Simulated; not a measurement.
# A Hubbard U under G0W0: GaP (F-43m)

Wanted: the sensitivity of G0W0 for GaP (F-43m) to the U on Ga d.

Calculated with an electronic-structure code; G0W0 on a series of starts, plane waves, PAW.

**Experimental background.**

- Gap 2.25 ± 0.04 eV: optical gap from Tauc plot (fundamental, indirect); spectroscopic ellipsometry, Tauc-Lorentz fit and Tauc plot; 300 K; film (GaP layer on Si reference sample) on Si (“Assessment of GaPSb/Si tandem material association properties for photoelectrochemical cells”, 2020, arxiv:2002.02774).

## Step 1: Set-up

The structure is cubic, space group F-43m (No. 216). The conventional cell has a = 5.451 Å, b = 5.451 Å, c = 5.451 Å, α = 90.00°, β = 90.00°, γ = 90.00°. Nearest to Ga lie 4 P at 2.36 Å. Nearest to P lie 4 Ga at 2.36 Å. Farther neighbours are not listed.

The cell and positions come from the Crystallography Open Database and are kept as given unless a step says otherwise.

## Step 2: Start PBE

Now the one-shot GW correction: screening in the RPA, then the self-energy of the levels asked for. This step takes PAW set soft_1 files.

This step: G0W0 on PBE, plane waves, PAW; PAW set soft_1.

The input, input.yaml:

```yaml
crystal:
  lattice:
    - [0.0, 2.72525, 2.72525]
    - [2.72525, 0.0, 2.72525]
    - [2.72525, 2.72525, 0.0]
  atoms:
    - { symbol: Ga, position: [0.0, 0.0, 0.0] }
    - { symbol: P, position: [0.25, 0.25, 0.25] }
kpoints:
  mp_grid: { grid: [6, 6, 6] }
hamiltonian:
  xc: pbe
  pseudopotentials: { kind: paw, paw: { folder: soft_1 } }
scf:
  occupations: { method: fixed }
gw:
  n_empty_bands: 168
  ecut_chi: 150.0
  qp_bands: [v2, c2]
  qp_kpoints: band_edges
  screening: { model: contour_deformation }
```

Launch:

```
$ dft run input.yaml --threads 3 --pin off --max-ram 92160MiB --backend cuda --events-out ev --progress --plain --runs-dir out --devices 1 --max-vram 13GiB
```

Numbers of over 12 decimals in the logs are rounded to 6 here.

Log:

```text
GPUs: using 1 of 1 available (devices: 1).
Engine: dft, x86_64-unknown-linux-gnu
Pseudopotentials: kind: paw
Pseudopotential: Ga, paw, valence charge 13, recommended cutoff 420 eV (normal), soft_1/Ga.paw
Pseudopotential: P, paw, valence charge 5, recommended cutoff 420 eV (normal), soft_1/P.paw
Functional definition: PBE
  parameter kappa = 0.804
  parameter beta = 0.066725
  exchange = pbe_x(kappa = kappa, mu = beta*pi^2/3)
  correlation = pbe_c(beta = beta)
device memory: the entry about to start is reckoned to put 0.4 GiB on a device that reports 57.0 GiB free (of which the cap on the GPU budget leaves the run 13.0 GiB)
GPU FFT provider: cuFFT
GPU libraries: cuBLAS 13.8.2, cuFFT 12.4.0, cuSOLVER 12.3.4
Crystal: 2 atoms, lattice volume = 40.481 Å³
Basis set: ecut = 420 eV, 749 PW (Γ)
Bands: 13, of which v1, the nominal top of the filled ones, is band 9 counted from 1 (8 counted from 0)
Symmetry: 24 space group operations
Space group: F-43m (ITA 216), of the structure as read, at distance tolerance 3.4e-5 Å
k-points: 16 of 216 (time reversal used)
Non-local potential: Ga, projectors of the file, l = 0: 2, l = 1: 2, l = 2: 3, l = 3: 1
Non-local potential: P, projectors of the file, l = 0: 2, l = 1: 2, l = 2: 1
PAW form: soft (Blöchl's): semilocal exchange-correlation on the pseudo side does not see the compensation charge
PAW one-centre angular grid: Ga, 590 points (default); XC on 64 Gauss nodes
PAW one-centre angular grid: P, 110 points (default); XC on 64 Gauss nodes
Initial density: superposition of atomic densities (chi_scale 0.1, normalization cell, long waves kept (reshape's long-wave potential 0.00 eV rms))
Initial wavefunctions: pseudopotential atomic-orbital guess
GPU buffer pool allocated for 19683 grid points (all kernels)
GPU transforms: local potential and band sums: pruned to the plane-wave sphere, on 25×25×25
Functional: x = pbe(κ = 0.804, μ = 0.219515), c = pbe(β = 0.066725)
SCF iter   1: F=—  HF=-4539.690141 eV  |F-HF|=—  |Δ(HF+E_count)|=         —  Δρ=4.67e-2  dr2=7.13e-1  ethr=3.10e-3  ⟨swp⟩=5.0  Hψ=1128  notcnv=0  defer=26
preconditioner: auto → none  [insulator: Δε(μ)=1.933 eV  Ē_g=15.338 eV  n_scr=14 (ndim 8)  ℏωp=24.8 eV  f_vac=0.000  ε∞_Penn≈3.6]
SCF iter   2: F=—  HF=-4539.545829 eV  |F-HF|=—  |Δ(HF+E_count)|=   1.44e-1  Δρ=2.18e-2  dr2=1.03e-1  ethr=3.10e-3  ⟨swp⟩=2.2  Hψ=406  notcnv=0  defer=25
SCF iter   3: F=—  HF=-4539.542602 eV  |F-HF|=—  |Δ(HF+E_count)|=   3.23e-3  Δρ=5.62e-3  dr2=1.19e-2  ethr=5.75e-4  ⟨swp⟩=3.0  Hψ=388  notcnv=0  defer=27
SCF iter   4: F=—  HF=-4539.539609 eV  |F-HF|=—  |Δ(HF+E_count)|=   2.99e-3  Δρ=2.24e-3  dr2=8.23e-4  ethr=6.62e-5  ⟨swp⟩=2.5  Hψ=403  notcnv=0  defer=26
SCF iter   5: F=—  HF=-4539.539188 eV  |F-HF|=—  |Δ(HF+E_count)|=   4.22e-4  Δρ=4.55e-4  dr2=3.49e-5  ethr=4.57e-6  ⟨swp⟩=2.0  Hψ=389  notcnv=0  defer=27
SCF iter   6: F=—  HF=-4539.539207 eV  |F-HF|=—  |Δ(HF+E_count)|=   1.97e-5  Δρ=3.96e-5  dr2=2.92e-7  ethr=1.94e-7  ⟨swp⟩=2.5  Hψ=318  notcnv=0  defer=14
SCF iter   7: F=-4539.539208 eV  HF=-4539.539208 eV  |F-HF|=1.69e-8  |Δ(HF+E_count)|=   1.19e-7  Δρ=5.34e-6  dr2=9.94e-9  ethr=5.56e-10  ⟨swp⟩=6.0  Hψ=1136  notcnv=0
SCF 1 converged in 7 iterations: F = -4539.539208 eV  dr2 = 9.94e-9
[...]
device memory: the entry about to start is reckoned to put 0.5 GiB on a device that reports 57.6 GiB free (of which the cap on the GPU budget leaves the run 13.0 GiB)
NSCF: frozen V_eff on 16 k-points, pencils in batches of 32, up to order 52
[...]
device memory: the entry about to start is reckoned to put 2.6 GiB on a device that reports 57.0 GiB free (of which the cap on the GPU budget leaves the run 13.0 GiB)
NSCF: frozen V_eff on 16 k-points
G₀W₀ screening: q 1/16
[... further progress lines ...]
device memory: the entry about to start is reckoned to put 0.3 GiB on a device that reports 56.2 GiB free (of which the cap on the GPU budget leaves the run 13.0 GiB)
NSCF: frozen V_eff on 1 k-points
device memory: the entry about to start is reckoned to put 0.3 GiB on a device that reports 56.0 GiB free (of which the cap on the GPU budget leaves the run 13.0 GiB)
NSCF: frozen V_eff on 1 k-points
SCF converged after 7 iterations
Free energy (F): -4539.539208 eV
Harris-Foulkes:  -4539.539208 eV  (|F-HF|=1.69e-8)
Internal energy: -4539.539208 eV  (E = F + TS)
E sigma→0 (E₀):  -4539.539208 eV
Fermi energy:    7.078763 eV
--- Per-component energies (eV) ---
  E_band       = -58.400498
  E_kinetic    = 180.918918
  E_local      = -1675.943166  (includes V_loc(G=0)·N_el)
  E_nonlocal   = -60.041374
  E_hartree    = 1014.885530
  E_xc         = -136.380180
  E_vxc        = -117.215112  (∫ρ·V_xc dr)
  E_paw        = -2550.333779  (= ΣΔE_a)
  E_vpaw       = -415.887879  (= ΣTr[D̂ρ^β])
  E_aug_tail   = -0.000212  (compensation charges beyond the density's cutoff)
  E_ewald      = -1312.644944
  E_smearing   = -0.000000  (= −TS)
  E_closure    = 0.000000  (closes the sum)
  Σ components = -4539.539208   (vs F -4539.539208, Δ=0.00e0)
--- Band table (eV; the first three rows and the last of 16) ---
  k-point 0: bands = [... 5 lower, -5.4139, 7.0788, 7.0788, 7.0788, 8.9069, 10.9607, 10.9607, 10.9607]
  k-point 1: bands = [... 5 lower, -5.0574, 4.6919, 6.7076, 6.7076, 9.4924, 11.5091, 11.5091, 12.1044]
  k-point 2: bands = [... 5 lower, -4.1096, 1.8715, 6.1714, 6.1714, 8.9772, 11.8859, 11.8859, 14.6761]
  k-point 15: bands = [... 5 lower, -2.3773, 0.4726, 3.7027, 3.8151, 10.5542, 10.7246, 14.6266, 14.6495]
--- G₀W₀: contour deformation, 7 samples at zero and on the imaginary axis and 2 off it, 216 q-points, 168 empty bands' worth ---
  eigenvalues of the whole cell's RPA ε∞ on this k-mesh (on a slab, of 1 + 4πα/V) = 12.1585, 12.1585, 12.1585; static W/v taken at q = 0 is 0.082247
  bands read: the sum over 177 bands ends inside a degenerate multiplet in 4 slots, whose members it reads at an even weight; the widest, k=0: bands 177 to 179 (counted from 1) at 1/3 each
  gw.qp_kpoints: band_edges: 9 of 16 stored k-points solved, in 1 pass; an edge of the gap read off the rows below is read off those points alone
    valence top: of the k-points left out ik 8 came nearest to being solved in a further pass, in band 9 (counted from 1, as in the quasiparticle table): it holds the edge there only if its correction is more favourable than any solved in that band by at least 0.513 eV; those differ by 0.101 eV
    conduction bottom: of the k-points left out ik 11 came nearest to being solved in a further pass, in band 10 (counted from 1, as in the quasiparticle table): it holds the edge there only if its correction is more favourable than any solved in that band by at least 0.856 eV; those differ by 0.336 eV
    ik  band        ε_KS         Σx   Σc(E_QP)       V_xc       Z   E_QP_lin       E_QP  E_QP is
     0     8      7.0788   -17.1492     1.1590   -15.4018  0.7650     6.4866     6.4903  root
     0     9      7.0788   -17.1492     1.1590   -15.4018  0.7650     6.4866     6.4903  root
     0    10      8.9069   -10.7786    -4.2067   -15.2416  0.7779     9.1639     9.1632  root
     0    11     10.9607    -7.4683    -4.3963   -12.0284  0.7730    11.1249    11.1245  root
     1     8      6.7076   -16.8314     1.2503   -14.9800  0.7637     6.1023     6.1065  root
     1     9      6.7076   -16.8314     1.2503   -14.9800  0.7637     6.1023     6.1065  root
     1    10      9.4924    -9.4843    -4.2024   -13.9014  0.7768     9.7076     9.7071  root
     1    11     11.5091    -7.5971    -4.5721   -12.3422  0.7651    11.6827    11.6822  root
     2     8      6.1714   -16.6350     1.4604   -14.5463  0.7603     5.5381     5.5432  root
     2     9      6.1714   -16.6350     1.4604   -14.5463  0.7603     5.5381     5.5432  root
     2    10      8.9772    -9.2695    -4.0282   -13.4711  0.7816     9.1509     9.1506  root
     2    11     11.8859    -7.2227    -4.6761   -12.0549  0.7619    12.0425    12.0420  root
     3     8      5.9597   -16.5970     1.5515   -14.4060  0.7587     5.3148     5.3203  root
     3     9      5.9597   -16.5970     1.5515   -14.4060  0.7587     5.3148     5.3203  root
[...]
10    11     10.6166    -7.6581    -4.3526   -12.0955  0.7722    10.7015    10.7014  root
    12     8      4.3940   -16.0083     2.1507   -13.1681  0.7416     3.6951     3.7046  root
    12     9      4.3940   -16.0083     2.1507   -13.1681  0.7416     3.6951     3.7046  root
    12    10      8.7295    -6.9039    -3.7664   -10.5911  0.7926     8.6503     8.6502  root
    12    11      8.9004    -7.9337    -3.8923   -11.8975  0.7849     8.9719     8.9719  root
```

Elapsed: 19 s, on 1 × NVIDIA H100 80GB HBM3 (shared by 6 runs) with 3 threads of AMD EPYC 7R13 (Zen 3), shared host; peak memory 1.1 GiB.

Numbers from this step:

* bands summed: 177
* RPA ε∞ on this mesh (eigenvalues): 12.16, 12.16, 12.16
* plane waves in the screening matrix: 169
* q-points in the mesh: 216
* G0W0 gap on the mesh: 2.160 eV
* k of the valence top: 0, 0, 0
* k of the conduction bottom: 0, -0.5, -0.5
* starting gap on the mesh: 1.651 eV
* Z at the valence top: 0.7650
* Z at the conduction bottom: 0.7926
* least direct G0W0 gap on the computed points: 2.673 eV

The gap on the mesh goes from 1.65 eV to 2.16 eV, a correction of +0.51 eV. Between the two edge states, bare exchange in place of the xc potential would open the gap by 5.43 eV, and correlation takes back 4.93 eV.

## Step 3: Start PBE+U(Ga-d,3)

A Hubbard term shifts the chosen shell in the start, and with it the screening and the orbitals.

This step: G0W0 on PBE+U, plane waves, PAW; PAW set soft_1.

Changes to input.yaml since step 2:

```diff
@@ -12,2 +12,5 @@
   xc: pbe
+  hubbard:
+    projectors: ortho-atomic
+    sites: [{ species: Ga, l: d, u_eff: 3.0 }]
   pseudopotentials: { kind: paw, paw: { folder: soft_1 } }
```

Log:

```text
GPUs: using 1 of 1 available (devices: 1).
[...]
GPU FFT provider: cuFFT
GPU libraries: cuBLAS 13.8.2, cuFFT 12.4.0, cuSOLVER 12.3.4
Crystal: 2 atoms, lattice volume = 40.481 Å³
Basis set: ecut = 420 eV, 749 PW (Γ)
Bands: 13, of which v1, the nominal top of the filled ones, is band 9 counted from 1 (8 counted from 0)
[... 1 set-up line left out ...]
[...]
k-points: 16 of 216 (time reversal used)
[...]
GPU buffer pool allocated for 19683 grid points (all kernels)
[...]
SCF iter   1: F=—  HF=-4539.673760 eV  |F-HF|=—  |Δ(HF+E_count)|=         —  Δρ=4.72e-2  dr2=7.18e-1  ethr=3.10e-3  ⟨swp⟩=5.0  Hψ=1128  notcnv=0  defer=26
[...]
SCF iter   7: F=-4539.523542 eV  HF=-4539.523542 eV  |F-HF|=1.77e-8  |Δ(HF+E_count)|=   2.11e-7  Δρ=5.41e-6  dr2=9.96e-9  ethr=5.56e-10  ⟨swp⟩=5.9  Hψ=1130  notcnv=0
SCF 1 converged in 7 iterations: F = -4539.523542 eV  dr2 = 9.96e-9
[...]
Occupation matrices written to <dir>
[...]
0     8      7.0683   -17.0315     1.1408   -15.3121  0.7651     6.4860     6.4896  root
     0     9      7.0683   -17.0315     1.1408   -15.3121  0.7651     6.4860     6.4896  root
     0    10      8.9110   -10.7710    -4.2049   -15.2352  0.7781     9.1710     9.1703  root
     0    11     10.9631    -7.4583    -4.3960   -12.0209  0.7733    11.1301    11.1297  root
     1     8      6.6986   -16.7294     1.2342   -14.9026  0.7638     6.1020     6.1061  root
     1     9      6.6986   -16.7294     1.2342   -14.9026  0.7638     6.1020     6.1061  root
     1    10      9.4952    -9.4719    -4.2020   -13.8920  0.7771     9.7139     9.7133  root
     1    11     11.5109    -7.5804    -4.5725   -12.3292  0.7654    11.6877    11.6872  root
[...]
12     8      4.3924   -15.9790     2.1434   -13.1475  0.7418     3.6949     3.7043  root
    12     9      4.3924   -15.9790     2.1434   -13.1475  0.7418     3.6949     3.7043  root
    12    10      8.7272    -6.8507    -3.7720   -10.5466  0.7929     8.6512     8.6511  root
    12    11      8.8998    -7.8882    -3.8972   -11.8614  0.7852     8.9758     8.9758  root
[key lines of the parts left out:]
SCF converged after 7 iterations
Free energy (F): -4539.523542 eV
Fermi energy:    7.068282 eV
```

Elapsed: 9.5 s, on 1 × NVIDIA H100 80GB HBM3 (shared by 6 runs) with 3 threads; peak memory 1.1 GiB; 12 s of CPU time.

Numbers from this step:

```
bands summed                                 : 177
RPA ε∞ on this mesh (eigenvalues)            : 12.09, 12.09, 12.09
plane waves in the screening matrix          : 169
q-points in the mesh                         : 216
G0W0 gap on the mesh                         : 2.162 eV
k of the valence top                         : 0, 0, 0
k of the conduction bottom                   : 0, -0.5, -0.5
starting gap on the mesh                     : 1.659 eV
Z at the valence top                         : 0.7651
Z at the conduction bottom                   : 0.7929
least direct G0W0 gap on the computed points : 2.681 eV
```

Against the run with 6×6×6 mesh, 168 empty bands, screening to 150 eV, PAW set soft_1 files on PBE, the gap moves by +0.002 eV.

## Step 4: Start PBE+U(Ga-d,4)

Changes to input.yaml since step 3:

```diff
@@ -14,3 +14,3 @@
     projectors: ortho-atomic
-    sites: [{ species: Ga, l: d, u_eff: 3.0 }]
+    sites: [{ species: Ga, l: d, u_eff: 4.0 }]
   pseudopotentials: { kind: paw, paw: { folder: soft_1 } }
```

Log:

```text
GPUs: using 1 of 1 available (devices: 1).
[...]
GPU FFT provider: cuFFT
GPU libraries: cuBLAS 13.8.2, cuFFT 12.4.0, cuSOLVER 12.3.4
Crystal: 2 atoms, lattice volume = 40.481 Å³
Basis set: ecut = 420 eV, 749 PW (Γ)
Bands: 13, of which v1, the nominal top of the filled ones, is band 9 counted from 1 (8 counted from 0)
[... 1 set-up line left out ...]
[...]
k-points: 16 of 216 (time reversal used)
[...]
1    11     11.5114    -7.5754    -4.5726   -12.3253  0.7655    11.6892    11.6887  root
[...]
12     8      4.3920   -15.9710     2.1414   -13.1418  0.7418     3.6948     3.7042  root
    12     9      4.3920   -15.9710     2.1414   -13.1418  0.7418     3.6948     3.7042  root
    12    10      8.7265    -6.8350    -3.7735   -10.5334  0.7930     8.6514     8.6513  root
    12    11      8.8996    -7.8748    -3.8986   -11.8507  0.7852     8.9770     8.9769  root
[key lines of the parts left out:]
SCF converged after 7 iterations
Free energy (F): -4539.518736 eV
Fermi energy:    7.065197 eV
```

Run time: 10 s. Hardware: 1 × NVIDIA H100 80GB HBM3 (shared by 6 runs) with 3 threads; peak memory 1.1 GiB.

Numbers from this step:

* bands summed: 177
* RPA ε∞ on this mesh (eigenvalues): 12.07, 12.07, 12.07
* plane waves in the screening matrix: 169
* G0W0 gap on the mesh: 2.162 eV
* k of the valence top: 0, 0, 0
* k of the conduction bottom: 0, -0.5, -0.5
* starting gap on the mesh: 1.661 eV
* least direct G0W0 gap on the computed points: 2.684 eV

Against the run with 6×6×6 mesh, 168 empty bands, screening to 150 eV, PAW set soft_1 files on PBE+U(Ga-d,3), the gap moves by +0.001 eV.

## Step 5: Start PBE+U(Ga-d,5)

Changes to input.yaml since step 4:

```diff
@@ -14,3 +14,3 @@
     projectors: ortho-atomic
-    sites: [{ species: Ga, l: d, u_eff: 4.0 }]
+    sites: [{ species: Ga, l: d, u_eff: 5.0 }]
   pseudopotentials: { kind: paw, paw: { folder: soft_1 } }
```

Log:

```text
GPUs: using 1 of 1 available (devices: 1).
[...]
GPU FFT provider: cuFFT
GPU libraries: cuBLAS 13.8.2, cuFFT 12.4.0, cuSOLVER 12.3.4
Crystal: 2 atoms, lattice volume = 40.481 Å³
Basis set: ecut = 420 eV, 749 PW (Γ)
Bands: 13, of which v1, the nominal top of the filled ones, is band 9 counted from 1 (8 counted from 0)
[... 1 set-up line left out ...]
[...]
k-points: 16 of 216 (time reversal used)
[...]
1    11     11.5119    -7.5706    -4.5727   -12.3215  0.7655    11.6906    11.6901  root
[...]
12     8      4.3916   -15.9637     2.1396   -13.1365  0.7419     3.6946     3.7040  root
    12     9      4.3916   -15.9637     2.1396   -13.1365  0.7419     3.6946     3.7040  root
    12    10      8.7259    -6.8202    -3.7750   -10.5208  0.7930     8.6516     8.6515  root
    12    11      8.8994    -7.8622    -3.8998   -11.8405  0.7853     8.9780     8.9780  root
[key lines of the parts left out:]
SCF converged after 7 iterations
Free energy (F): -4539.514118 eV
Fermi energy:    7.062282 eV
```

The job ended after 7.6 s (1 × NVIDIA H100 80GB HBM3 (shared by 6 runs) with 3 threads; peak memory 1.1 GiB; 12 s of CPU time).

This step gave:

```
bands summed                                 : 177
RPA ε∞ on this mesh (eigenvalues)            : 12.05, 12.05, 12.05
plane waves in the screening matrix          : 169
G0W0 gap on the mesh                         : 2.163 eV
k of the valence top                         : 0, 0, 0
k of the conduction bottom                   : 0, -0.5, -0.5
starting gap on the mesh                     : 1.664 eV
least direct G0W0 gap on the computed points : 2.686 eV
```

Against the run with 6×6×6 mesh, 168 empty bands, screening to 150 eV, PAW set soft_1 files on PBE+U(Ga-d,4), the gap moves by +0.001 eV.

## Step 6: The series

All with 6×6×6 mesh, 168 empty bands, screening to 150 eV, PAW set soft_1 files. Times are wall times on 1 × NVIDIA H100 80GB HBM3 (shared by 6 runs) with 3 threads of AMD EPYC 7R13 (Zen 3), shared host, good to a factor of about two.

| U on Ga d (eV) | starting gap (eV) | G0W0 gap (eV) | shift (eV) | mean RPA ε∞ | time |
| --- | --- | --- | --- | --- | --- |
| 0 | 1.65 | 2.16 | +0.51 | 12.16 | 19 s |
| 3 | 1.66 | 2.16 | +0.50 | 12.09 | 9.5 s |
| 4 | 1.66 | 2.16 | +0.50 | 12.07 | 10 s |
| 5 | 1.66 | 2.16 | +0.50 | 12.05 | 7.6 s |

## Step 7: Summary of results

- PBE: start 1.65 eV, G0W0 2.16 eV
- PBE+U(Ga-d,3): start 1.66 eV, G0W0 2.16 eV
- PBE+U(Ga-d,4): start 1.66 eV, G0W0 2.16 eV
- PBE+U(Ga-d,5): start 1.66 eV, G0W0 2.16 eV
- known limits: not at the basis limit; no spin-orbit coupling

From 0 to 5 eV the starting gap changes by +0.01 eV and the G0W0 gap by +0.003 eV, while the mean ε∞ goes from 12.16 to 12.05. The correction stays positive over the whole series, so no start here reproduces itself. Against experiment, by G0W0@PBE: the gap of 2.16 eV lies −0.09 eV from the measured 2.25 ± 0.04 eV (indirect, 300 K, on Si, 2020). The fundamental gap at the top of the series is 2.16 eV. These are gaps on a coarse mesh. The calculation has static nuclei and no excitons; a measured gap holds zero-point and thermal motion, which mostly lowers it. Bands and cutoff are finite, so the gap is not at the basis limit. The miss can reach some tenths of an eV and take either sign; the mesh is an error of its own. The many-body steps are scalar-relativistic: spin-orbit coupling is not in them.

[Paths, hosts, dates, memory and timing lines, banners, echoed tables and standing remarks are left out of the program output.]

[Logs are printed without paths, hosts, clocks, repeated set-up lines and the standing remarks that a program may print on its own settings, such as how far it seeks lower states.]

[Runs of the session that timed out or met a known fault of the program may be left out.]

[Cells called generated may have been cut or substituted from an entry of the Crystallography Open Database or the Materials Project.]

[Hosts, paths, dates, database ids (printed as entryN), source tags and the programs' standing remarks are cut or masked in the printed files.]
